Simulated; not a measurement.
# The complex V_Sr-V_O in SrO (Fm-3m) at charge 0, part 2 of 2

Wanted: the geometry of V_Sr-V_O at charge 0 in SrO (Fm-3m), and the states that it brings. We take a cell of 54 host atoms with 1 Sr and 1 O taken out.

Plane-wave PAW DFT, r2SCAN; relaxation and single points of a defect supercell.

So far: Set-up; Relaxing the atoms, r2SCAN.

**3. Levels and charges at this geometry**

Level of this step: plane-wave PAW DFT, r2SCAN; single point of a neutral defect supercell on the structure relaxed with r2SCAN; PAW set soft_1.

Defect states can disperse in a cell of this size, so the energy is taken again at a 2×2×2 shifted mesh, on the relaxed structure. This run also reports how far each state near the gap is spread.

The sampling is now a 2×2×2 shifted mesh.

The input, q0.point/input.yaml:

```yaml
crystal:
  checkpoint: "../q0.relax.run"
  host: checkpoint
basis:
  ecutwfc: 500
  xc_grid: 2
hamiltonian:
  xc: r2scan
  pseudopotentials: { kind: paw, paw: { folder: soft_1 } }
kpoints:
  mp_grid: { grid: [2, 2, 2], shift: [0.5, 0.5, 0.5] }
scf:
  occupations: { method: fermi_dirac, width: 0.01 }
  max_iter: 80
output:
  forces: true
  eigenvalues: true
  charged_corrections:
    epsilon: 3.86
    static_epsilon: 21.43
    defect_position: [0.416667, 0.583333, 0.583333]
  eigenstates: { localisation: true }
  populations: true
  band_densities: [{ bands: [v1, v1] }, { bands: [c1, c1] }]
  write_density: true
  write_potential: true
  volumetric_format: npy
  elf: true
checkpoint:
  read: "../q0.relax.run"
  write: "../q0.point.run"
  compress: false
  write_wavefunctions: false
  write_every: 100000
```

Run with:

```
> dft run input.yaml --threads 4 --pin off --max-ram 15073MiB --backend cpu --events-out ev --progress --plain --runs-dir out
```

Numbers of over 12 decimals in the logs are rounded to 6 here.

Log:

```text
[...]
crystal.checkpoint: the structure is that of <dir>, a `relax` run, at its step 5: its result, under r2scan at a charge of 0 e; 52 atoms read, 0 with a starting moment; crystal.structure_sha256 for this input is
[...]
Crystal: 52 atoms, lattice volume = 927.516 Å³
Basis set: ecut = 500 eV, 23505 PW (Γ), exchange–correlation on 160×160×160 points (8 copies of the dense FFT grid, shifted against one another)
Bands: 260, of which v1, the nominal top of the filled ones, is band 208 counted from 1 (207 counted from 0)
Symmetry: 1 space group operations
[...]
k-points: 4 of 8 (time reversal used)
[...]
SCF iter   7: F=-107300.460445 eV  HF=-107300.460445 eV  |F-HF|=2.97e-9  |Δ(HF+E_count)|=   2.71e-9  Δρ=6.73e-7  dr2=9.46e-9  dr2_τ=1.77e-10  ethr=2.40e-11  ⟨swp⟩=9.0  Hψ=6628  notcnv=0
SCF 1 converged in 7 iterations: F = -107300.460445 eV  dr2 = 9.46e-9
[...]
SCF converged after 7 iterations
Free energy (F): -107300.460445 eV
[...]
Internal energy: -107300.460445 eV  (E = F + TS)
E sigma→0 (E₀):  -107300.460445 eV
Fermi energy:    8.490210 eV
[...]
--- Forces (eV/Å), atoms counted from 1 ---
  atom   1  Sr     0.00311736    -0.00116500    -0.00125727
  atom   2  O      0.00993617    -0.00134580    -0.00168919
  [... 6 atoms left out ...]
  atom   9  Sr     0.00085578    -0.00246633    -0.00277473
  [... 1 atom left out ...]
  atom  11  Sr     0.00316134    -0.00387215     0.01281915
  [... 3 atoms left out ...]
  atom  15  Sr     0.00431389     0.01331474    -0.00516414
  [... 7 atoms left out ...]
  atom  23  Sr    -0.00104585     0.00029501    -0.00095741
  [... 4 atoms left out ...]
  atom  28  Sr     0.00623205    -0.01662551     0.00189641
  atom  29  O     -0.00060513     0.00205419     0.00450627
  [... 2 atoms left out ...]
  atom  32  Sr     0.00695844     0.00335237    -0.01722127
  atom  33  O     -0.00068867     0.00431628     0.00212454
  [... 12 atoms left out ...]
  atom  46  O      0.00184025    -0.00130023    -0.00084063
  [... 3 atoms left out ...]
  atom  50  O      0.00107552    -0.00066844    -0.00187001
  [... 2 atoms left out ...]
  max |Σ_I F_I| component: 1.13e-2 eV/Å
--- Band table (eV) ---
[...]
[... further k-points left out ...]
--- Löwdin populations: 52 sites ---
  site symbol       q [e]
     0     Sr      8.3310
     1      O      7.3778
  [... 6 atoms left out ...]
     8     Sr      8.3285
  [... 1 atom left out ...]
    10     Sr      8.3175
  [... 3 atoms left out ...]
    14     Sr      8.3175
  [... 7 atoms left out ...]
    22     Sr      8.3285
  [... 4 atoms left out ...]
    27     Sr      8.3176
    28      O      7.3827
  [... 2 atoms left out ...]
    31     Sr      8.3176
    32      O      7.3827
  [... 12 atoms left out ...]
    45      O      7.3827
  [... 3 atoms left out ...]
    49      O      7.3827
  [... 2 atoms left out ...]
  spilling = 0.018542 (of n_electrons = 416.000000)
--- Band densities, each state counted as filled ---
  window                                       electrons  max residual (eV)  cut levels
  bands: [v1, v1]                               2.000000             3.2e-9           0
  bands: [c1, c1]                               2.000000             3.8e-4           0
```

The job ended after 1.9 min (4 threads of Arm Neoverse V2, shared host; peak memory 5.4 GiB; 7.4 min of CPU time).

Under r2SCAN at a 2×2×2 shifted mesh the largest force component on this structure is 0.03 eV/Å.

From eigenstates.tsv, first k-point; energies on the run's zero. The participation number counts the atoms that a state is spread over, of 52; bands count from 0.

| spin | band | energy (eV) | occupation | participation | largest share on | share |
| --- | --- | --- | --- | --- | --- | --- |
| both | 202 | 6.957 | 2.00 | 16.5 | O29 | 0.13 |
| both | 203 | 6.990 | 2.00 | 24.2 | O46 | 0.07 |
| both | 204 | 7.040 | 2.00 | 6.8 | O44 | 0.35 |
| both | 205 | 7.088 | 2.00 | 10.1 | O29 | 0.13 |
| both | 206 | 7.133 | 2.00 | 12.0 | O12 | 0.11 |
| both | 207 | 7.248 | 2.00 | 8.4 | O29 | 0.16 |
| both | 208 | 9.725 | 0.00 | 8.7 | Sr17 | 0.17 |
| both | 209 | 11.424 | 0.00 | 39.5 | Sr45 | 0.05 |
| both | 210 | 11.459 | 0.00 | 46.1 | Sr1 | 0.03 |
| both | 211 | 11.484 | 0.00 | 45.9 | Sr17 | 0.04 |
| both | 212 | 11.934 | 0.00 | 37.8 | Sr17 | 0.08 |

Under r2SCAN at the first k-point of a 2×2×2 shifted mesh, the highest filled state is spread over 8 of 52 atoms, and the lowest empty one, 2.48 eV above it, is spread over 9 of 52 atoms.

Löwdin populations of the atoms near the centre, and their excess over far atoms of the same element, which can also hold differences between inequivalent host sites (the log counts sites from 0):

| atom | distance from the centre (Å) | electrons | excess |
| --- | --- | --- | --- |
| Sr11 | 3.03 | 8.317 | -0.014 |
| Sr28 | 3.04 | 8.318 | -0.014 |
| Sr15 | 3.04 | 8.318 | -0.014 |
| Sr32 | 3.05 | 8.318 | -0.014 |
| O29 | 3.05 | 7.383 | 0.009 |
| O46 | 3.05 | 7.383 | 0.009 |
| O33 | 3.06 | 7.383 | 0.009 |
| O50 | 3.06 | 7.383 | 0.009 |

Smooth density of the highest filled band in the ac plane at fractional y = 0.583, through the centre.

Values in units of 1e-2 Å⁻³, 13 rows by 16 columns, each cell a mean:
```
0.0 0.0 0.0 0.0 0.0 0.0 0.0 0.0 0.0 0.0 0.0 0.0 0.0 0.0 0.0 0.0
0.0 0.0 0.0 0.0 0.0 0.0 0.0 0.0 0.0 0.0 0.0 0.0 0.0 0.0 0.0 0.0
0.0 0.0 0.0 0.0 0.0 0.0 0.0 0.0 0.0 0.0 0.0 0.0 0.0 0.0 0.0 0.0
0.0 0.0 0.0 0.0 0.0 0.0 0.0 0.0 0.0 0.0 0.0 0.0 0.0 0.0 0.0 0.0
0.0 0.0 0.0 0.0 0.0 0.0 0.0 0.0 0.0 0.0 0.0 0.0 0.0 0.0 0.0 0.0
0.0 0.0 0.0 0.0 0.0 0.0 0.0 0.0 0.0 0.0 0.0 0.0 0.0 0.0 0.0 0.0
0.1 0.0 0.0 0.0 0.2 0.3 0.1 0.0 0.1 0.2 0.3 0.1 0.0 0.0 0.0 0.1
0.8 0.2 0.0 0.0 0.5 2.0 1.3 0.2 0.1 0.6 2.0 1.2 0.1 0.1 0.1 0.5
0.6 0.3 0.0 0.0 0.1 1.2 2.2 0.7 0.1 0.3 1.6 2.1 0.2 0.1 0.0 0.2
0.0 0.0 0.0 0.0 0.0 0.1 0.2 0.3 0.1 0.0 0.2 0.3 0.0 0.1 0.0 0.0
0.0 0.0 0.0 0.0 0.0 0.0 0.0 0.0 0.0 0.0 0.0 0.0 0.0 0.0 0.0 0.0
0.0 0.0 0.0 0.0 0.0 0.0 0.0 0.0 0.0 0.0 0.0 0.0 0.0 0.0 0.0 0.0
0.0 0.0 0.0 0.0 0.0 0.0 0.0 0.0 0.0 0.0 0.0 0.0 0.0 0.0 0.0 0.0
```
Columns run along a (10.9 Å), rows up along c (10.9 Å).

Smooth density of the lowest empty band in the ac plane at fractional y = 0.583, through the centre.

Ten steps, logarithmic in the rise over the least value, from '0' (0.000 Å⁻³) to '9' (0.083 Å⁻³), each cell a mean:
```
0110012221011000000000000000000
0010034544210100000000000000000
0011145666541110000000000000000
0022146788875222100000000000000
0023147899998632210000000000000
0011147899999864110000000000000
0010036899999986410110011000110
0000035789999987641000011100111
0000024678899888753100000000001
0000012456778877654210000000000
0000001245566766654310000000000
0000000123345555543210000000000
0000000000123344332100000000000
0000000000001122211000000000000
0000000000000001100000000000000
0000000000000000000000000000000
0000000000000000000000000000000
0000000000000000000000000000000
0000000000000000000000000000000
0000000000000000000000000000000
0000000001110000000000000000111
1000000000111000000000000000111
0000000000001000000000000000001
0010001000000000000000000000000
```
Columns run along a (10.9 Å), rows up along c (10.9 Å).

Valence density in the ac plane at fractional y = 0.583, through the centre. It is the smooth field of the valence electrons, not physical close to the nuclei.

Ten even steps from '0' (0.0 e/Å³) to '9' (1.6 e/Å³), each cell a mean:
```
1332100000133210000012321000000
0111000000011110000000111000000
0112100000001221000000122100000
0134410000001344200000147620000
0125641000000255410000148962100
2112332000000023321122114663111
4421111000000001111234311121112
3531000000000000000135421000001
1221000000000000000012221000000
0111000000000000000000111000000
0022210000000000000000122100000
0136741000000000000000257520000
0026984100000000000000158952000
2112565211100000000011124652111
4321122111221000000012211221112
4531000001222000000012321000002
1221000000111100000001111000000
0111000000011110000000111000000
0123210000002332000000233200000
0136741000002686300000268620000
0137984100001489620000148952000
1113564211111135421122113542111
4321122112442111111235311111012
4542000001454200000125531000001
```
Columns run along a (10.9 Å), rows up along c (10.9 Å).

From the caveats of place-levels on the r2SCAN run of this state at a 2×2×2 shifted mesh, each cut to its opening words:

- charge 0: its alignment with the host at atomic sites is doubtful: the cell is too small to show whether the defect's potential has decayed: take a larger one
- charge 0: the far atoms show a dipole or second moment of the defect's charge, for which the correction takes or leaves out 4.808 eV: further moments aren't read, and [...]

**4. What came out**

```json
{
 "charge": "0",
 "total moment": "none, the run has no spin polarisation",
 "energy gained in the first finished relaxation of this state as set up": "2.98 eV, from the randomly displaced start",
 "largest displacement from the ideal sites": "0.22 Å",
 "atoms nearest to the centre": "Sr 3.03, Sr 3.04, Sr 3.04, Sr 3.05, O 3.05, O 3.05, O 3.06, O 3.06 Å",
 "highest filled state at the first k-point": "spread over 8 of 52 atoms",
 "lowest empty state at the first k-point": "2.48 eV above it, spread over 9 of 52 atoms"
}
```

At charge 0 the cell relaxes by 2.98 eV from its start (a figure that depends in part on that start) in its first finished relaxation; after the last one (r2SCAN) atoms stand up to 0.22 Å from the ideal sites; at the first k-point the highest filled state is spread over 8 of 52 atoms and the lowest empty one lies 2.48 eV above it. place-levels (r2SCAN) holds charge 0 at 0 μB (lowest) and 2 μB (2.13 eV over the lowest), and puts (+1/0) at 0.09 eV and (0/−1) at 2.31 eV above the valence top, with a gap of 3.80 eV. The energy fell by 2.978 eV from the randomly displaced start; against the sites as typed, O44 ends farthest off, by 0.22 Å, once the mean shift is taken out. What this leaves open: r2SCAN makes the gap too small and tends to spread out bound carriers.

[Logs are printed without paths, hosts, clocks, repeated set-up lines and the standing remarks that a program may print on its own settings, such as how far it seeks lower states.]

[Hosts, paths, dates, database ids (printed as entryN), source tags and the programs' standing remarks are cut or masked in the printed files.]

[A defect's name tells the site on which it was built; relaxed atoms can leave that site.]

[For some hosts the program warned that the k-mesh of the response run may be too coarse for force constants and the static dielectric constant; such warnings are not shown here.]
